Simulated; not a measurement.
# NaH: convergence and level of theory in optics, part 2 of 2

Aim: to see which settings the spectrum of NaH depends on, and what each costs.

DFT, PBE, plane-wave PAW, default files, scalar-relativistic, independent-particle optical response without local fields.

So far, electronic dielectric constant ε∞, mean over x, y and z (by symmetry where fewer were run): step 2 (spectrum) 3.17.

In doubt: masses and optical values from hybrid runs of this build are listed as unsure, which bears on optical spectra.

## 6. Functional r2SCAN

The geometry of step 2 again, with the functional and the cutoff changed.

One rung up from the GGA: a meta-GGA.

This step: DFT, r2SCAN, plane-wave PAW, default files, scalar-relativistic, independent-particle optical response without local fields.

The input, input.yaml:

```yaml
crystal:
  lattice:
    - [0.0, 2.44, 2.44]
    - [2.44, 0.0, 2.44]
    - [2.44, 2.44, 0.0]
  atoms:
    - { symbol: Na, position: [0.0, 0.0, 0.0] }
    - { symbol: H, position: [0.5, 0.5, 0.5] }
kpoints:
  mp_grid: { grid: [8, 8, 8] }
scf:
  occupations: { method: fixed }
hamiltonian:
  xc: r2scan
  pseudopotentials: { kind: paw }
output:
  optics:
    e_range: [0, 20]
    de: 0.05
    sigma: 0.1
    nscf_kmesh: { grid: [10, 10, 10] }
    bands: { spectra_wanted_up_to: 20 }
```

Total energies of two functionals don't compare. The cutoff isn't typed and follows the default for these files.

On the command line:

```console
> dft run input.yaml --threads 4 --pin off --max-ram 8192MiB --backend cpu --events-out ev --progress --plain --runs-dir out
```

Numbers of over 12 decimals in the logs are rounded to 6 here.

What it wrote:

```text
[...]
Crystal: 2 atoms, lattice volume = 29.054 Å³
Basis set: ecut = 500 eV, 725 PW (Γ), exchange–correlation on 108×108×108 points (64 copies of the dense FFT grid, shifted against one another)
Bands: 9, of which v1, the nominal top of the filled ones, is band 5 counted from 1 (4 counted from 0)
[...]
k-points: 29 of 512
[...]
SCF 1 converged in 7 iterations: F = -1505.130632 eV  dr2 = 9.58e-13
[...]
SCF converged after 7 iterations
Free energy (F): -1505.130632 eV
[...]
Fermi energy:    0.359866 eV
[...]
(head of the table of spectra)
# eps_inf(xx yy zz) = 2.844304 2.844304 2.844304
# eps_inf_bands = all
# eps_inf_summed_bands(xx yy zz) = 2.811349 2.811349 2.811349
# eps_inf_completed(xx yy zz) = 2.844304 2.844304 2.844304
# k_sum = mesh_cells
# eps2_relative_error = 0.0013
# eps_inf_relative_error = 0.0040
# f_sum_n_eff(xx yy zz) = 3.856175 3.856175 3.856175 of n_electrons = 10.000000
# f_sum_n_eff_momentum_only(xx yy zz) = 2.485417 2.485417 2.485417
# n_bands = 19
# n_bands_set_by = photon_energy
# valid_up_to_ev = 32.150200
# evaluated_top_ev = 91.250000
# all_electron_strengths = true
# band_completion = completed
# lanczos_steps = 5
# wanted_up_to_ev = 20.000000
# change_inside_cells = 0.0001 (estimated)
```

It took 7.2 s on 4 threads of Arm Neoverse N1, shared host; peak memory 0.59 GiB; 25 s of CPU time.

Numbers from this step:

| Quantity | Value |
| --- | --- |
| electronic dielectric constant ε∞, mean over x, y and z (by symmetry where fewer were run) | 2.844 |
| absorption onset, first axis (α over 10⁴ cm⁻¹, or the direct gap if that lies higher) | 5.145 eV |
| main peak of Im epsilon, first axis | 5.919 eV |
| centre of weight of the strongest loss peak in the window | 11.21 eV |
| least direct gap on the mesh | 5.145 eV |
| spectra valid up to | 32.15 eV |
| program's estimate of the k-sum error in Im epsilon | 0.13 % |
| electrons in the f-sum | 3.856 |

The Im ε has structure finer than the step of the table below, so its rows give means over 1 eV, whole bins alone (the curve runs from 0 to 20 eV). Peaks (eV: height): base run 5.3: 13.1; functional r2SCAN 5.9: 11.6.

The runs together. Table of Im ε by photon energy; means over each step:

```tsv
photon energy (eV)	base run	functional r2SCAN
3	0	0
4	0.0177	0
5	8.30	1.72
6	5.29	8.67
7	2.16	2.97
8	1.11	1.59
9	0.795	0.907
10	0.582	0.718
11	0.464	0.587
12	0.325	0.461
13	0.252	0.326
14	0.214	0.256
15	0.157	0.212
16	0.0835	0.152
17	0.0962	0.0837
18	0.0532	0.0941
19	0.0526	0.0529
```

ε∞ goes from 3.17 to 2.84, the least direct gap goes from 4.56 to 5.14 eV, the onset goes from 4.56 to 5.14 eV and the main peak goes from 5.35 to 5.92 eV, at 1.8 times the base run's time.

## 7. Static response with local fields, r2SCAN

Perturbation theory gives the static response with local fields and the functional's kernel, and it needs no empty bands.

This step: DFT, r2SCAN, plane-wave PAW, default files, scalar-relativistic, static field response by perturbation theory with local fields.

input.yaml, the sections that differ from step 6:

```yaml
dielectric: {}
# crystal, kpoints, scf, hamiltonian: as in step 6
# output: removed
```

What it wrote:

```text
[...]
Crystal: 2 atoms, lattice volume = 29.054 Å³
Basis set: ecut = 500 eV, 725 PW (Γ), exchange–correlation on 108×108×108 points (64 copies of the dense FFT grid, shifted against one another)
Bands: 9, of which v1, the nominal top of the filled ones, is band 5 counted from 1 (4 counted from 0)
[...]
k-points: 59 of 512 (irreducible under 8 space group operations, time reversal used)
[...]
SCF 1 converged in 6 iterations: F = -1505.130632 eV  dr2 = 7.51e-11
[...]
DFPT response loops at Γ: preconditioner auto → none (the input reference at scf.mixing.eps_inf says where Resta's filter doesn't serve); β = 0.50; Broyden in place of MSR1
SCF converged after 6 iterations
Free energy (F): -1505.130632 eV
[...]
Fermi energy:    0.359855 eV
[...]
ε∞ (high-frequency dielectric tensor):
[...]
```

Elapsed: 4.7 s, on 4 threads; peak memory 0.52 GiB; 17 s of CPU time.

Read-outs, printed or worked out from the files:

* electronic dielectric constant ε∞, mean over x, y and z (by symmetry where fewer were run): 2.865

ε∞ with local fields:

```
2.87 0.00 0.00
0.00 2.87 0.00
0.00 0.00 2.87
```

Diagonal elements. Born, by row:

```tsv
atom	Z*xx (e)	Z*yy (e)	Z*zz (e)
Na1	0.963	0.963	0.963
H2	-0.963	-0.963	-0.963
```

The ε∞ with local fields is isotropic, 2.87.

## 8. Cost and result

Missteps, static runs and runs along another axis are left out of this table.

Times are for 4 threads of Arm Neoverse N1, shared host. The series side by side:

```tsv
no.	run	electronic dielectric constant ε∞, mean over x, y and z (by symmetry where fewer were run)	least direct gap on the mesh (eV)	time	memory (GiB)
1	spectrum	3.169	4.557	3.9 s	0.53
2	base functional on a coarse mesh, 8×8×8 (k not converged)	3.133	4.557	1.3 s	0.24
3	hybrid HSE06 (k not converged)	2.674	5.676	4.2 min	0.59
4	functional LDA	3.460	4.266	3.8 s	0.54
5	functional r2SCAN	2.844	5.145	7.2 s	0.59
```

## 9. What came out

```yaml
electronic_dielectric_constant_eps_infinity_mean_over_x_y_and_z_by_symmetry_where_fewer_were_run_independent_particles: 3.17
absorption_onset_first_axis_alpha_over_1e4_cm_minus1_or_the_direct_gap_if_that_lies_higher: 4.56 eV
main_peak_of_im_epsilon_first_axis: 5.35 eV
centre_of_weight_of_the_strongest_loss_peak_in_the_window_first_axis: 10.6 eV
electronic_dielectric_constant_eps_infinity_mean_over_x_y_and_z_by_symmetry_where_fewer_were_run_static_response_with_local_fields_r2scan: 2.87
```

What this shows: ε∞ moves most in “hybrid HSE06, against base functional on a coarse mesh, 8×8×8” (-15 %), “functional r2SCAN” (-10 %) and “functional LDA” (+9 %). Lines 0.1 eV wide carry a tail of absorption under the direct gap, past the threshold already at 4.45 eV. Across the runs of step 8 the electronic dielectric constant ε∞, mean over x, y and z (by symmetry where fewer were run) runs from 2.67 (hybrid HSE06 (k not converged)) to 3.46 (functional LDA), while the wall time spans a factor of 196. In the base spectrum excitons and phonon-assisted transitions are missing, and so are local fields; PBE gaps are as a rule too small, which pulls the onset down and ε∞ up. In the base run ε includes the program's bounded estimate of what the bands above those summed add.

[Logs are printed without paths, hosts, clocks, repeated set-up lines and the standing remarks that a program may print on its own settings, such as how far it seeks lower states.]

[Hosts, paths, dates, database ids (printed as entryN), source tags and the programs' standing remarks are cut or masked in the printed files.]
